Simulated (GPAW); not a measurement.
Computed results, one entry a study.

```xyz
2
Lattice="3.980 0.000 0.000 0.000 3.980 0.000 0.000 0.000 3.980" Properties=species:S:1:pos:R:3 pbc="T T T" subject="TlBr: plasmons and their dispersion" method="DFT, LDA, plane-wave PAW (GPAW data sets), scalar-relativistic, RPA, finite momentum transfer (and 3 further levels or steps)" program="GPAW 26.7.0" settings_of_one_run="response mesh 10×10×10, line width 0.1 eV, local field cutoff 80 eV, cutoff 450 eV, momentum 0.273 Å⁻¹, RPA kernel" cost="4 runs, 2.2 min in all on 1 thread of Arm Neoverse V2, shared host (the runs of this entry)" notes="Spin-orbit coupling is left out although heavy atoms are present. The window ends at 30 eV, and stronger loss can lie above it. Excitons are missing, and the LDA gap shifts the onset of loss." centre_of_weight_of_the_strongest_loss_peak_in_the_window="17.2 eV" centre_of_weight_of_the_strongest_loss_peak_in_the_window="17.1 eV"
Tl    0.000    0.000    0.000
Br    1.990    1.990    1.990
```

[Machine, clock and banner lines and Python warnings are left out of the logs.]

[Logs are printed without paths, hosts, clocks, repeated set-up lines and the standing remarks that a program may print on its own settings, such as how far it seeks lower states.]

[Hosts, paths, dates, database ids (printed as entryN), source tags and the programs' standing remarks are cut or masked in the printed files.]
